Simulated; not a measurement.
# BaSrYSbO6 (F-43m): band gap by G0W0 on PBE

Wanted: the fundamental gap of BaSrYSbO6 (F-43m) with a many-body correction, and what it costs.

Program: an electronic-structure code. Level of theory: PBE, then G0W0 on it, plane waves, PAW. Results are calculated unless marked as measured.

### Step 1. The starting structure

It takes space group F-43m (No. 216, cubic). Conventional cell: a = 8.465 Å, b = 8.465 Å, c = 8.465 Å, α = 90.00°, β = 90.00°, γ = 90.00°. Ba has 12 O at 2.99 Å nearest. Nearest to Sr lie 12 O at 2.99 Å. Y has 6 O at 2.23 Å nearest. Nearest to Sb lie 6 O at 2.01 Å. Nearest to O lie 1 Sb at 2.01 Å and 1 Y at 2.23 Å and 2 Sr at 2.99 Å and 2 Ba at 2.99 Å. Farther neighbours and most contacts between anions are not listed.

The cell and positions are those that the Materials Project relaxed with its own functionals (PBE, PBE+U or r2SCAN), kept fixed. At the settings of the band run the largest force is still 0.12 eV/Å. Spin-orbit coupling is left out unless a step names it.

### Step 2. Bands along the symmetry lines

The cheap functional maps the bands first; the places of the edges decide which points the dearer methods must see.

This step: DFT, PBE, plane waves, PAW; PAW set soft_1.

input.yaml reads:

```yaml
crystal:
  lattice:
    - [0.0, 4.23260211, 4.23260211]
    - [4.23260211, 0.0, 4.23260211]
    - [4.23260211, 4.23260211, 0.0]
  atoms:
    - { symbol: Ba, position: [0.25, 0.25, 0.25] }
    - { symbol: Sr, position: [0.75, 0.75, 0.75] }
    - { symbol: "Y", position: [0.5, 0.5, 0.5] }
    - { symbol: Sb, position: [0.0, 0.0, 0.0] }
    - { symbol: O, position: [0.76308336, 0.23691664, 0.23691664] }
    - { symbol: O, position: [0.23691664, 0.76308336, 0.76308336] }
    - { symbol: O, position: [0.76308336, 0.76308336, 0.23691664] }
    - { symbol: O, position: [0.23691664, 0.23691664, 0.76308336] }
    - { symbol: O, position: [0.23691664, 0.76308336, 0.23691664] }
    - { symbol: O, position: [0.76308336, 0.23691664, 0.76308336] }
kpoints:
  mp_grid: { grid: [6, 6, 6] }
  band_path:
    path:
      - [[0.0, 0.0, 0.0], [-0.5, -0.5, 0.0], [-0.375, -0.375, 0.25]]
      - [[-0.375, 0.0, 0.375], [0.0, 0.0, 0.0], [0.0, 0.0, 0.5], [-0.5, -0.25, 0.25], [-0.5, -0.5, 0.0]]
    npoints: 10
hamiltonian:
  xc: pbe
  pseudopotentials: { kind: paw, paw: { folder: soft_1 } }
scf:
  occupations: { method: fermi_dirac, width: 0.02 }
  n_extra_bands: 7
output:
  eigenvalues: true
  forces: true
  stress: true
  write_density: true
  write_potential: true
  elf: true
  volumetric_format: npy
```

Run with:

```bash
$ dft run input.yaml --threads 2 --pin off --max-ram 92160MiB --backend cuda --events-out ev --progress --plain --runs-dir out --devices 1 --max-vram 13GiB
```

Numbers of over 12 decimals in the logs are rounded to 6 here.

The log of the run:

```text
scf.n_extra_bands = 7 over 41 filled bands (N_el = 82.0): the run solves 48 bands
GPUs: using 1 of 1 available (devices: 1).
Engine: dft, x86_64-unknown-linux-gnu
Pseudopotentials: kind: paw
Pseudopotential: Ba, paw, valence charge 10, recommended cutoff 420 eV (normal), soft_1/Ba.paw
Pseudopotential: Sr, paw, valence charge 10, recommended cutoff 420 eV (normal), soft_1/Sr.paw
Pseudopotential: Y, paw, valence charge 11, recommended cutoff 420 eV (normal), soft_1/Y.paw
Pseudopotential: Sb, paw, valence charge 15, recommended cutoff 420 eV (normal), soft_1/Sb.paw
Pseudopotential: O, paw, valence charge 6, recommended cutoff 420 eV (normal), soft_1/O.paw
Functional definition: PBE
  parameter kappa = 0.804
  parameter beta = 0.066725
  exchange = pbe_x(kappa = kappa, mu = beta*pi^2/3)
  correlation = pbe_c(beta = beta)
device memory: the entry about to start is reckoned to put 3.2 GiB on a device that reports 56.6 GiB free (of which the cap on the GPU budget leaves the run 13.0 GiB)
GPU FFT provider: cuFFT
GPU libraries: cuBLAS 13.8.2, cuFFT 12.4.0, cuSOLVER 12.3.4
Crystal: 10 atoms, lattice volume = 151.653 Å³
Basis set: ecut = 420 eV, 2975 PW (Γ), exchange–correlation on 90×90×90 points (8 copies of the dense FFT grid, shifted against one another)
Bands: 48, of which v1, the nominal top of the filled ones, is band 41 counted from 1 (40 counted from 0)
Symmetry: 24 space group operations
Space group: F-43m (ITA 216), of the structure as read, at distance tolerance 5.3e-5 Å
k-points: 16 of 216 (time reversal used)
Non-local potential: Ba, projectors of the file, l = 0: 3, l = 1: 2, l = 2: 2, l = 3: 2
Non-local potential: Sr, projectors of the file, l = 0: 3, l = 1: 2, l = 2: 2
Non-local potential: Y, projectors of the file, l = 0: 3, l = 1: 2, l = 2: 2, l = 3: 1
Non-local potential: Sb, projectors of the file, l = 0: 2, l = 1: 2, l = 2: 2, l = 3: 1
Non-local potential: O, projectors of the file, l = 0: 2, l = 1: 2, l = 2: 1
PAW form: soft (Blöchl's): semilocal exchange-correlation on the pseudo side does not see the compensation charge
PAW one-centre angular grid: Ba, 194 points (default); XC on 64 Gauss nodes
PAW one-centre angular grid: Sr, 110 points (default); XC on 64 Gauss nodes
PAW one-centre angular grid: Y, 590 points (default); XC on 64 Gauss nodes
PAW one-centre angular grid: Sb, 590 points (default); XC on 64 Gauss nodes
PAW one-centre angular grid: O, 110 points (default); XC on 64 Gauss nodes
Initial density: superposition of atomic densities (chi_scale 0.1, normalization cell, long waves kept (reshape's long-wave potential 0.01 eV rms))
Initial wavefunctions: pseudopotential atomic-orbital guess
GPU buffer pool allocated for 91125 grid points (all kernels)
GPU transforms: local potential and band sums: pruned to the plane-wave sphere, on 45×45×45
Functional: x = pbe(κ = 0.804, μ = 0.219515), c = pbe(β = 0.066725)
SCF iter   1: F=—  HF=-23246.204760 eV  |F-HF|=—  |Δ(HF+E_count)|=         —  Δρ=5.90e-2  dr2=1.08e1  ethr=3.10e-3  ⟨swp⟩=12.3  Hψ=4115  notcnv=0
preconditioner: auto → Resta (q_TF=auto, 2.463 Å⁻¹)  ε∞=3.7  [insulator: Δε(μ)=3.391 eV  Ē_g=15.912 eV  σ=0.020 eV  W_gap=1.00  n_scr=50 (ndim 8)  ℏωp=26.3 eV  f_vac=0.000  D(μ)=0.00/eV (n_scr^D=0)  ε∞_Penn≈3.7]
SCF iter   2: F=—  HF=-23243.730327 eV  |F-HF|=—  |Δ(HF+E_count)|=    2.47e0  Δρ=2.85e-2  dr2=2.01e0  ethr=3.10e-3  ⟨swp⟩=4.8  Hψ=1622  notcnv=0  defer=25
SCF iter   3: F=—  HF=-23243.382302 eV  |F-HF|=—  |Δ(HF+E_count)|=   3.48e-1  Δρ=1.76e-2  dr2=3.25e-1  ethr=2.45e-3  ⟨swp⟩=3.1  Hψ=1398  notcnv=0  defer=25
SCF iter   4: F=—  HF=-23243.334075 eV  |F-HF|=—  |Δ(HF+E_count)|=   4.82e-2  Δρ=4.84e-3  dr2=3.39e-2  ethr=3.97e-4  ⟨swp⟩=3.1  Hψ=1349  notcnv=0  defer=27
SCF iter   5: F=—  HF=-23243.343346 eV  |F-HF|=—  |Δ(HF+E_count)|=   9.27e-3  Δρ=1.04e-3  dr2=2.04e-3  ethr=4.14e-5  ⟨swp⟩=3.9  Hψ=1383  notcnv=0  defer=27
SCF iter   6: F=—  HF=-23243.344466 eV  |F-HF|=—  |Δ(HF+E_count)|=   1.12e-3  Δρ=2.05e-4  dr2=8.65e-5  ethr=2.49e-6  ⟨swp⟩=2.4  Hψ=1305  notcnv=0  defer=27
SCF iter   7: F=—  HF=-23243.344582 eV  |F-HF|=—  |Δ(HF+E_count)|=   1.16e-4  Δρ=4.56e-5  dr2=5.27e-6  ethr=1.06e-7  ⟨swp⟩=2.0  Hψ=1411  notcnv=0  defer=27
SCF iter   8: F=—  HF=-23243.344581 eV  |F-HF|=—  |Δ(HF+E_count)|=   4.49e-7  Δρ=1.21e-5  dr2=3.59e-7  ethr=6.43e-9  ⟨swp⟩=2.1  Hψ=1321  notcnv=0  defer=27
SCF iter   9: F=-23243.344581 eV  HF=-23243.344581 eV  |F-HF|=2.50e-9  |Δ(HF+E_count)|=   6.93e-8  Δρ=2.27e-6  dr2=7.88e-9  ethr=1.22e-10  ⟨swp⟩=20.7  Hψ=7717  notcnv=0
SCF 1 converged in 9 iterations: F = -23243.344581 eV  dr2 = 7.88e-9
  greatest PAW one-centre occupation: 0.998 electrons in one spin orbital (limit 2), on the Sb atom at site 3 (counted from 0), in its partial waves of l = 2
device memory: the entry about to start is reckoned to put 2.5 GiB on a device that reports 55.3 GiB free (of which the cap on the GPU budget leaves the run 13.0 GiB)
NSCF: frozen V_eff on 62 k-points
SCF converged after 9 iterations
Free energy (F): -23243.344581 eV
Harris-Foulkes:  -23243.344581 eV  (|F-HF|=2.50e-9)
Internal energy: -23243.344581 eV  (E = F + TS)
E sigma→0 (E₀):  -23243.344581 eV
Fermi energy:    10.629930 eV
--- Per-component energies (eV) ---
  E_band       = -300.641419
  E_kinetic    = 1888.236602
  E_local      = -5198.612337  (includes V_loc(G=0)·N_el)
  E_nonlocal   = 1059.903596
  E_hartree    = 1915.323457
  E_xc         = -1084.841362
  E_vxc        = -1134.424824  (∫ρ·V_xc dr)
  E_paw        = -16226.307892  (= ΣΔE_a)
  E_vpaw       = -746.398138  (= ΣTr[D̂ρ^β])
  E_aug_tail   = 0.004739  (compensation charges beyond the density's cutoff)
  E_ewald      = -5597.051384
  E_smearing   = -0.000000  (= −TS)
  E_closure    = 0.000000  (closes the sum)
  Σ components = -23243.344581   (vs F -23243.344581, Δ=0.00e0)
--- Forces (eV/Å), atoms counted from 1 ---
  atom   1  Ba    -0.00000000     0.00000000    -0.00000000
  atom   2  Sr     0.00000000    -0.00000000    -0.00000000
  atom   3  Y      0.00000000    -0.00000000    -0.00000000
  atom   4  Sb     0.00000000     0.00000000     0.00000000
  atom   5  O      0.11980641     0.00000000    -0.00000000
  atom   6  O     -0.11980641    -0.00000000     0.00000000
  atom   7  O      0.00000000    -0.00000000    -0.11980641
  atom   8  O     -0.00000000     0.00000000     0.11980641
  atom   9  O     -0.00000000     0.11980641     0.00000000
  atom  10  O      0.00000000    -0.11980641    -0.00000000
  max |Σ_I F_I| component: 2.78e-17 eV/Å
--- Stress (GPa, compression-positive) ---
       -0.901158      -0.000000      -0.000000
        0.000000      -0.901158       0.000000
       -0.000000       0.000000      -0.901158
  P = ⅓ Tr σ = -0.9012 GPa (-9.012 kbar)
--- Band table (eV; the first three rows and the last of 16) ---
  k-point 0: bands = [... 37 lower, 8.1728, 8.8251, 8.8251, 8.8251, 12.3943, 13.6728, 13.6728, 14.1726, ... 3 higher]
  k-point 1: bands = [... 37 lower, 8.1666, 8.6848, 8.6848, 8.7596, 12.8009, 13.9191, 13.9191, 14.1972, ... 3 higher]
  k-point 2: bands = [... 37 lower, 8.1060, 8.4463, 8.4463, 8.5937, 13.5914, 14.3068, 14.3068, 14.3963, ... 3 higher]
  k-point 15: bands = [... 37 lower, 7.7249, 7.7768, 8.1262, 8.6122, 13.1327, 15.0247, 15.2011, 15.2663, ... 3 higher]
```

It took 13 s on 1 × NVIDIA H100 80GB HBM3 (shared by 6 runs) with 2 threads of AMD EPYC 7R13 (Zen 3), shared host; peak memory 1 GiB; 9.6 s of CPU time.

This step gave:

```
pressure             : -0.9012 GPa
filled bands         : 41
gap                  : 3.569 eV
valence top at       : Γ
conduction bottom at : Γ
least direct gap     : 3.569 eV
```

The gap is direct, at Γ.

The electronic bands at the labelled points (eV, zero at the top of the highest nominally filled band):

| point | band 38 | band 39 | band 40 | band 41 | band 42 | band 43 | band 44 | band 45 |
| --- | --- | --- | --- | --- | --- | --- | --- | --- |
| Γ | -0.65 | 0.00 | 0.00 | 0.00 | 3.57 | 4.85 | 4.85 | 5.35 |
| halfway | -0.84 | -0.46 | -0.46 | -0.03 | 4.30 | 5.55 | 5.57 | 5.65 |
| X | -1.14 | -0.93 | -0.93 | -0.05 | 3.98 | 6.14 | 6.34 | 6.34 |
| halfway | -1.08 | -1.00 | -0.92 | -0.10 | 4.10 | 6.15 | 6.38 | 6.41 |
| U | -0.92 | -0.88 | -0.83 | -0.21 | 4.38 | 6.10 | 6.34 | 6.38 |
| jump to K | -0.92 | -0.88 | -0.83 | -0.21 | 4.38 | 6.10 | 6.34 | 6.38 |
| halfway | -0.72 | -0.38 | -0.36 | -0.20 | 4.58 | 5.37 | 5.71 | 5.74 |
| Γ | -0.65 | 0.00 | 0.00 | 0.00 | 3.57 | 4.85 | 4.85 | 5.35 |
| halfway | -0.67 | -0.27 | -0.27 | -0.14 | 4.37 | 5.30 | 5.30 | 5.45 |
| L | -0.66 | -0.44 | -0.44 | -0.36 | 5.23 | 5.67 | 5.67 | 5.67 |
| halfway | -0.83 | -0.80 | -0.46 | -0.40 | 4.79 | 5.93 | 6.00 | 6.08 |
| W | -1.18 | -1.09 | -0.46 | -0.38 | 4.44 | 6.24 | 6.32 | 6.42 |
| halfway | -1.05 | -1.00 | -0.85 | -0.14 | 4.19 | 6.18 | 6.39 | 6.46 |
| X | -1.14 | -0.93 | -0.93 | -0.05 | 3.98 | 6.14 | 6.34 | 6.34 |

ELF in the ac plane of the conventional cell at fractional y = 0.000, with atoms of Y and Sb and O within 0.2 Å of it. It is the smooth field of the valence electrons, not physical close to the nuclei.

Ten even steps from '0' (0.02) to '9' (0.83), each cell a mean:
```
012687894498897279788410
122489983279994169996221
432147751024431037752124
874112210134442112210268
797300001589997300001598
599510002798699510002797
898400002797598400002799
775100101488886200101367
321014531146652124531012
762158974222222268972147
996279997321012589994399
697378578410002685694498
897279788410012687894498
994169996221122489983279
431037752124432147751024
442112210268874112210134
997300001598797300001589
699510002797599510002798
598400002799898400002797
886200101367775100101488
652124531012321014531146
222268972147762158974222
012589994399996279997321
002685694498697378578410
```
Columns run along a (8.5 Å), rows up along c (8.5 Å), edges of the conventional cell, whose origin can differ from the input's. Atoms in or near the plane, at fractional coordinates: Y at (0.50, 0.00), Y at (0.00, 0.50), Sb at (0.00, 0.00), Sb at (0.50, 0.50), O at (0.24, 0.00), O at (0.74, 0.50), O at (0.76, 0.00), O at (0.26, 0.50), O at (0.00, 0.24), O at (0.50, 0.74), O at (0.50, 0.26), O at (0.00, 0.76).

Valence density in the ac plane of the conventional cell at fractional y = 0.000, with atoms of Y and Sb and O within 0.2 Å of it. It is the smooth field of the valence electrons, not physical close to the nuclei.

Ten steps, logarithmic in the rise over the least value, from '0' (0 e/Å³) to '9' (14 e/Å³), each cell a mean:
```
984467753366664247875369
753245532246653134543246
432122211123331112221123
542100000123321000000135
763100000135642100000247
874100000257863100000258
763100000257863100000247
432000000246653100000134
321001111124432111110112
542123432234542233321134
664236764358864356642356
665347875479985468863366
664247875369984467753366
653134543246753245532246
331112221123432122211123
321000000135542100000123
642100000247763100000135
863100000258874100000257
863100000247763100000257
653100000134432000000246
432111110112321001111124
542233321134542123432234
864356642356664236764358
985468863366665347875479
```
Columns run along a (8.5 Å), rows up along c (8.5 Å), edges of the conventional cell, whose origin can differ from the input's. Atoms in or near the plane, at fractional coordinates: Y at (0.50, 0.00), Y at (0.00, 0.50), Sb at (0.00, 0.00), Sb at (0.50, 0.50), O at (0.24, 0.00), O at (0.74, 0.50), O at (0.76, 0.00), O at (0.26, 0.50), O at (0.00, 0.24), O at (0.50, 0.74), O at (0.50, 0.26), O at (0.00, 0.76).

(Continued in part 2 of 2.)

[Paths, hosts, dates, memory and timing lines, banners, echoed tables and standing remarks are left out of the program output.]

[Logs are printed without paths, hosts, clocks, repeated set-up lines and the standing remarks that a program may print on its own settings, such as how far it seeks lower states.]

[Runs of the session that timed out or met a known fault of the program may be left out.]

[Cells called generated may have been cut or substituted from an entry of the Crystallography Open Database or the Materials Project.]

[Hosts, paths, dates, database ids (printed as entryN), source tags and the programs' standing remarks are cut or masked in the printed files.]
